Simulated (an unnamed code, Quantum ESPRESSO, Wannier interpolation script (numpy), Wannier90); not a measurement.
# VAu4: anomalous Hall and Nernst conductivities from Wannier functions, part 2 of 2

Wanted: a Wannier model of VAu4 with spin–orbit coupling, checked against the run, and its Hall response.

Quantum ESPRESSO and Wannier90; PBE, plane waves, spinors with spin–orbit coupling; Wannier interpolation.

So far. Step 2 (Self-consistent run): The run ends ferromagnetic, in the typed pattern.

**9. Interpolation on dense meshes**

The Berry curvature peaks sharply where spin–orbit coupling splits states near the Fermi energy, so the sum is repeated on finer meshes, and a temperature smooths the occupation step.

A script takes Wannier90's subspace and gauge as they are, with no iterations of its own, and reads the exact spin matrices. Pairs of states closer than 0.02 eV are damped in the spin and orbital sums (the key broadening serves the optics alone). Meshes are rounded to multiples of the Wannier mesh, and the results are averaged over the point group, which imposes its zeros and equalities. Vectors are given as (σ_yz, σ_zx, σ_xy). The axis is that of the majority spin, which the programs print as a positive magnetization (up less down electrons); the magnetic moment of electrons points against their spin, so papers that count along it give the other sign.

Input file berry.in:

```
seed = w
model = wannier90
reduce_mesh = true
fermi_energy = 19.49440
temperature = 300
threads = 8
electrons = 49
moments = 1.896 0.000 -0.000  -0.008 -0.001 0.000  -0.008 -0.001 0.000  -0.008 0.000 0.000  -0.008 0.000 0.000
meshes = 12 12 12  24 24 24  32 32 32
outer_window = 9.69 58.73
frozen_window = 9.69 22.49
broadening = 0.2
plane = -0.5 -0.0 -0.5  1 0 0  0 0 1
plane_points = 61
node_window = 0.2
node_mesh = 10
```

Command:

```
> python berry.py berry.in
```

The job ended after 3.9 min (8 threads of Intel Xeon at 2.70GHz, shared host; peak memory 1.9 GiB; 14 min of CPU time).

The model follows the run's bands within 1.5 eV of the Fermi energy to 5.9 meV r.m.s. and 43 meV at worst, inside the 50 and 400 meV that were set as limits.

On the meshes from coarse to fine the Hall conductivity along the spin axis at 300 K reads -733, -702 and -727 S/cm. The last step changes it by about 3 %.

On the meshes from coarse to fine the spin Hall component x:yz at 300 K reads 641, 620 and 643 (hbar/e) S/cm. The last step changes it by about 4 %.

T = 300 K, mesh [32, 32, 32]. Anomalous Hall conductivity against shift of the Fermi energy, zero at the neutral filling:

```
shift of the Fermi energy (eV)  yz (S/cm)  zx (S/cm)
                         -1.50        430       86.8
                         -1.35        367      -18.9
                         -1.20        245       58.3
                         -1.05        140       81.8
                         -0.95        167        8.5
                         -0.80        261       -164
                         -0.65       31.3      -79.8
                         -0.50       -275        372
                         -0.35       -485      -26.1
                         -0.20       -294       -177
                         -0.05       -515       -247
                          0.00       -727       -228
                          0.05      -1075       -246
                          0.20       -676       -149
                          0.35       -450        -10
                          0.50       -257        227
                          0.65      -22.7       48.9
                          0.80        161       15.7
                          0.95        412       -167
                          1.05        408       -129
                          1.20        376       -240
                          1.35        681       -500
                          1.50        213      -83.7
```

T = 300 K, mesh [32, 32, 32]. Table of anomalous Nernst conductivity by shift of the Fermi energy, zero at the neutral filling; values in A/(m K):

```csv
shift of the Fermi energy (eV),yz,zx
-1.50,-0.152,0.977
-1.35,0.783,0.097
-1.20,0.76,-0.595
-1.05,0.564,0.225
-0.95,-1.13,1.38
-0.80,0.513,0.054
-0.65,1.01,-1.96
-0.50,2.83,-1.26
-0.35,0.425,4.73
-0.20,-1.55,-0.397
-0.05,3.34,-0.558
0.00,3.89,0.017
0.05,4.90,0.086
0.20,-4.84,-1.06
0.35,0.308,-0.645
0.50,-0.996,-0.108
0.65,-0.78,0.638
0.80,-0.932,-0.465
0.95,-0.731,0.528
1.05,0.727,-0.3
1.20,-2.58,0.832
1.35,0.485,-0.27
1.50,-0.076,-1.63
```

Bands and moments of 0 K. Table of anomalous Nernst conductivity by T; values in A/(m K):

| T (K) | yz | zx |
| --- | --- | --- |
| 50 | 0.719 | -0.096 |
| 100 | 1.18 | 0.038 |
| 150 | 1.68 | 0.106 |
| 200 | 2.38 | 0.121 |
| 300 | 3.89 | 0.017 |
| 400 | 4.80 | -0.123 |
| 500 | 5.04 | -0.231 |

T = 300 K, mesh [32, 32, 32]. Table of spin Hall conductivity, x:yz by shift of the Fermi energy, zero at the neutral filling:

```
shift of the Fermi energy (eV)  spin Hall conductivity, x:yz ((hbar/e) S/cm)
                         -1.50                                           565
                         -1.40                                           521
                         -1.30                                           472
                         -1.20                                           454
                         -1.10                                           456
                         -1.00                                           433
                         -0.90                                           371
                         -0.80                                           297
                         -0.65                                           240
                         -0.55                                           245
                         -0.45                                           242
                         -0.35                                           320
                         -0.25                                           473
                         -0.15                                           518
                         -0.05                                           603
                          0.00                                           643
                          0.05                                           752
                          0.15                                           658
                          0.25                                           250
                          0.35                                           248
                          0.45                                           322
                          0.55                                           258
                          0.65                                           186
                          0.80                                           140
                          0.90                                           126
                          1.00                                           181
                          1.10                                           184
                          1.20                                           281
                          1.30                                           352
                          1.40                                           456
                          1.50                                           426
```

The orbital current is built from atom-centred L of all projected shells; its size, and at times its sign, hang on that choice and on the model.

T = 300 K, mesh [32, 32, 32]. Orbital Hall conductivity, x:yz against shift of the Fermi energy, zero at the neutral filling:

```
shift of the Fermi energy (eV)  orbital Hall conductivity, x:yz ((hbar/e) S/cm)
                         -1.50                                             -258
                         -1.35                                             -173
                         -1.20                                              140
                         -1.05                                              547
                         -0.95                                              754
                         -0.80                                             1031
                         -0.65                                             1241
                         -0.50                                             1429
                         -0.35                                             1355
                         -0.20                                              532
                         -0.05                                              277
                          0.00                                              181
                          0.05                                              120
                          0.20                                            -88.4
                          0.35                                             -5.7
                          0.50                                              176
                          0.65                                              366
                          0.80                                              545
                          0.95                                              734
                          1.05                                              583
                          1.20                                              406
                          1.35                                              302
                          1.50                                             -2.4
```

Sign(Ω) log10(1 + |Ω|/Å²), Ω along x of the filled states over k along [1.0, 0.0, 0.0] and k along [0.0, 0.0, 1.0].

Values, 12 rows by 16 columns, each cell a mean:
```
 0.55  0.80  0.49  0.03 -0.49  0.80  0.26  0.17  0.28  0.32  0.18 -0.40 -0.14  0.35  0.56  0.83
 0.67  0.50  0.45  0.28 -0.38 -0.12  0.08 -0.48 -0.21 -0.10 -0.10 -0.09 -0.21  0.31  0.37  0.84
 0.63  0.48  0.25 -0.51 -1.03 -0.55 -0.21 -0.54 -0.42 -0.26 -0.09  0.01 -0.40 -0.36  0.37  0.74
 0.73  0.54  0.18 -0.29 -0.44  0.00  0.56  0.07  0.03 -0.09  0.17  0.16 -0.69  0.00  0.60  0.92
 0.85  0.57  0.37 -0.42 -0.04  0.08  0.33  0.15  0.80  1.03  0.12  0.16 -0.06  0.47  0.42  0.76
 0.75  0.66  0.42 -0.41  0.06  0.21  0.25  0.03 -0.05  0.50  0.37 -0.07  0.09  0.50  0.57  0.57
 0.57  0.57  0.50  0.09 -0.07  0.37  0.50 -0.05  0.03  0.25  0.21  0.06 -0.41  0.42  0.66  0.75
 0.76  0.42  0.47 -0.06  0.16  0.12  1.03  0.80  0.15  0.33  0.08 -0.04 -0.42  0.37  0.57  0.85
 0.92  0.60  0.00 -0.69  0.16  0.17 -0.09  0.03  0.07  0.56  0.00 -0.44 -0.29  0.18  0.54  0.73
 0.74  0.37 -0.36 -0.40  0.01 -0.09 -0.26 -0.42 -0.54 -0.21 -0.55 -1.03 -0.51  0.25  0.48  0.63
 0.84  0.37  0.31 -0.21 -0.09 -0.10 -0.10 -0.21 -0.48  0.08 -0.12 -0.38  0.28  0.45  0.50  0.67
 0.83  0.56  0.35 -0.14 -0.40  0.18  0.32  0.28  0.17  0.26  0.80 -0.49  0.03  0.49  0.80  0.55
```
Columns: k along [1.0, 0.0, 0.0] from -0.5 to 0.5; rows upwards: k along [0.0, 0.0, 1.0] from -0.5 to 0.5.

Touching points found near the Fermi energy:

| k1 | k2 | k3 | lower band of the model | E - EF (eV) | Chern number (0: line or unresolved) |
| --- | --- | --- | --- | --- | --- |
| -0.268 | -0.0991 | -0.3005 | 50 | 0.133 | 1 |
| 0.2229 | 0.0985 | 0.4418 | 50 | 0.124 | 1 |
| 0.2182 | 0.2406 | 0.3325 | 50 | 0.154 | -1 |
| -0.1865 | -0.0671 | 0.4803 | 49 | 0.089 | -1 |
| 0.0179 | -0.3089 | -0.4166 | 50 | 0.129 | -1 |
| 0.4181 | 0.4824 | -0.3852 | 49 | 0.01 | 0 |
| -0.3996 | -0.4821 | 0.4584 | 51 | 0.2 | -1 |
| -0.4024 | 0.4024 | 0.4018 | 49 | -0.051 | -1 |
| -0.1442 | 0.1442 | 0.0263 | 48 | 0.151 | 0 |
| 0.3908 | -0.4242 | -0.2754 | 49 | -0.1 | 0 |
| 0.0685 | -0.4081 | 0.2106 | 49 | -0.118 | 1 |
| 0.3089 | -0.0179 | 0.2924 | 50 | 0.129 | -1 |
| 0.1442 | -0.1442 | -0.0263 | 48 | 0.151 | 0 |
| 0.42 | 0.3732 | -0.3773 | 51 | 0.125 | 0 |
| 0.1347 | -0.0406 | 0.4982 | 48 | 0.081 | 1 |
| -0.2182 | -0.2406 | -0.3325 | 50 | 0.154 | 1 |
| -0.0991 | -0.268 | -0.3324 | 50 | 0.133 | -1 |
| -0.3089 | 0.0179 | -0.2924 | 50 | 0.129 | 1 |
| -0.2689 | 0.0899 | 0.4036 | 49 | 0.022 | -1 |
| -0.3513 | 0.1247 | -0.1458 | 49 | -0.098 | -1 |
| 0.1865 | 0.0671 | -0.4803 | 49 | 0.089 | 1 |
| 0.4749 | 0.2318 | -0.4215 | 49 | -0.07 | 1 |
| 0.4176 | 0.4465 | -0.3972 | 50 | 0.047 | 1 |
| 0.0671 | 0.1865 | 0.2267 | 49 | 0.089 | -1 |
| -0.4388 | 0.1294 | 0.3508 | 49 | -0.188 | 0 |
| 0.1103 | -0.3519 | 0.3275 | 49 | -0.097 | -1 |
| -0.1261 | 0.4706 | -0.005 | 49 | -0.197 | -1 |
| -0.1294 | 0.4388 | 0.0414 | 49 | -0.188 | 0 |
| 0.3319 | -0.1241 | -0.0526 | 48 | -0.067 | 0 |
| -0.2406 | -0.2182 | -0.2086 | 50 | 0.154 | -1 |
| 0.2318 | 0.4749 | -0.2852 | 49 | -0.07 | -1 |
| 0.24 | 0.4637 | 0.1968 | 50 | 0.142 | 1 |
| 0.4243 | -0.3906 | -0.3089 | 49 | -0.1 | 0 |
| -0.4824 | -0.4181 | -0.4848 | 49 | 0.01 | 0 |
| -0.3689 | 0.3689 | -0.3201 | 49 | -0.094 | 0 |
| 0.4465 | 0.4176 | -0.4669 | 50 | 0.047 | -1 |
| 0.1241 | -0.3319 | 0.1552 | 48 | -0.067 | 0 |
| -0.1347 | 0.0406 | -0.4982 | 48 | 0.081 | -1 |
| 0.1294 | -0.4388 | -0.0414 | 49 | -0.188 | 0 |
| 0.043 | 0.2056 | 0.0939 | 48 | -0.13 | -1 |

Lorentzian half width 0.2 eV; sound only where both levels lie in the frozen window. Interband conductivity against photon energy:

```csv
photon energy (eV),Re xx (S/cm),Re yy (S/cm),Re zz (S/cm),Re yz (S/cm),Im yz (S/cm),Re zx (S/cm),Im zx (S/cm)
0.000,3806,3813,3856,-391,0,-113,0
0.500,3434,3411,3662,-222,-124,-22,-56
1.000,3582,3603,3967,-176,-194,-1,-43
1.500,5700,5734,5726,-39,-231,27,-41
2.000,8192,8185,7115,43,-134,51,0
2.500,7666,7705,7096,24,-144,9,16
3.000,6552,6563,6964,43,-85,44,6
3.500,5824,5823,5472,65,-132,-30,81
4.000,4812,4795,4678,142,-75,-73,-12
4.500,4449,4444,4665,155,38,-4,-52
5.000,4396,4397,4862,81,140,32,-33
5.500,4011,4015,4325,-63,130,17,-2
6.000,3764,3763,3794,-110,20,23,7
```

**10. Spin Hall conductivity by postw90**

postw90 gives one component by its own formula, as a check of size and sign.

Input file w.win:

```
(the same file with)
berry = true
berry_task = shc
shc_method = qiao
berry_kmesh = 12 12 12
shc_alpha = 3
shc_beta = 1
shc_gamma = 2
kubo_adpt_smr = false
kubo_smr_fixed_en_width = 0.05
fermi_energy_min = 18.4944
fermi_energy_max = 20.4944
fermi_energy_step = 0.1
```

Command:

```
> OMP_NUM_THREADS=1 mpirun -n 8 postw90.x w > shc.out
```

The component asked for, y:zx, has its spin off the axis of the moments.

T = 0 K, mesh [12, 12, 12]. Spin Hall conductivity, y:zx against shift of the Fermi energy, zero at the Fermi energy typed for the model:

```csv
shift of the Fermi energy (eV),"spin Hall conductivity, y:zx ((hbar/e) S/cm)"
-1.000,112
-0.900,168
-0.800,392
-0.700,193
-0.600,290
-0.500,374
-0.400,540
-0.300,1114
-0.200,1699
-0.100,769
0.000,730
0.100,471
0.200,160
0.300,297
0.400,185
0.500,115
0.600,-43.5
0.700,114
0.800,38.5
0.900,711
1.000,1103
```

The scan is centred on the Fermi energy typed for the model. At zero temperature and on this coarse mesh it is a rough check: at zero shift it gives 730, and the dense sum at 300 K gave 757 for this component. The two also damp close pairs of states differently (0.05 and 0.02 eV), which matters where spin–orbit splittings are that small.

**11. Size in conductance quanta**

The volume an atom is 16.98 Å³, and its cube root, d = 2.57 Å, serves as a length scale. One conductance quantum over that length gives (e²/h)/d = 3.874×10⁻⁵ S / 2.57×10⁻⁸ cm = 1507 S/cm. The computed -727 S/cm is -0.48 of that. For a sample with a resistivity of 50 μΩ cm (σ = 2×10⁴ S/cm, a value assumed for the example) the Hall angle would be -727/20000 = -3.6 %.

**12. Results**

- state: ferromagnetic
- anomalous Hall conductivity at 300 K (yz, zx, xy): -727, -228, 0 S/cm
- anomalous Nernst conductivity at 300 K (yz, zx, xy): 3.89, 0.02, 0 A/(m K)
- spin Hall conductivity x:yz (spin:current,field) at 300 K: 643 (hbar/e) S/cm
- Wannier functions: 90, miss along the path 5.9 meV r.m.s. near the Fermi energy

**Reading.** At 300 K the intrinsic Hall conductivity along the spin axis is -727 S/cm. The spin Hall conductivity x:yz is 643 (hbar/e) S/cm, a sizeable value. Within ±1.0 eV this spin Hall component is largest in size, about 807, with the Fermi energy shifted by 0.10 eV; away from zero shift the mesh wasn't checked. A shift of the Fermi energy by ±0.1 eV moves the largest component between -1358 and -263 S/cm, so doping, disorder or another functional can change it much. The Nernst value follows the slope of the Hall curve: the Mott formula on that slope gives 4.1 A/(m K) against 3.9 from the full integral. The curvature on the map reaches about 159 Å². The search found 27 touching points with a Chern number within 0.2 eV of the Fermi energy; their charges sum to -7, so the list is not whole. In the results only the spin Hall component with the spin along the moments is given; where spin–orbit splittings are small, it also hangs on the damping of close pairs (0.02 eV here). Only the intrinsic part is computed; wherever there are carriers, scattering adds side-jump and skew parts of either sign. The typed magnetic state was kept; it was not shown to be the lowest, and a real sample may order otherwise. The cell comes from a database of computed structures and need not be a phase that has been made.

[Logs and program files are shortened in this print: banners, set-up blocks, solver, clock and traceback lines can be left out without a mark of their own.]

[Logs are printed without paths, hosts, clocks, repeated set-up lines and the standing remarks that a program may print on its own settings, such as how far it seeks lower states.]

[Hosts, paths, dates, database ids (printed as entryN), source tags and the programs' standing remarks are cut or masked in the printed files.]

[Where a cell is said to come from a database of computed structures, the database is the Materials Project.]

[Lattice constants of own cells that a recipe calls measured were typed without a cited source.]

[This study's Quantum ESPRESSO runs used version 7.5.]
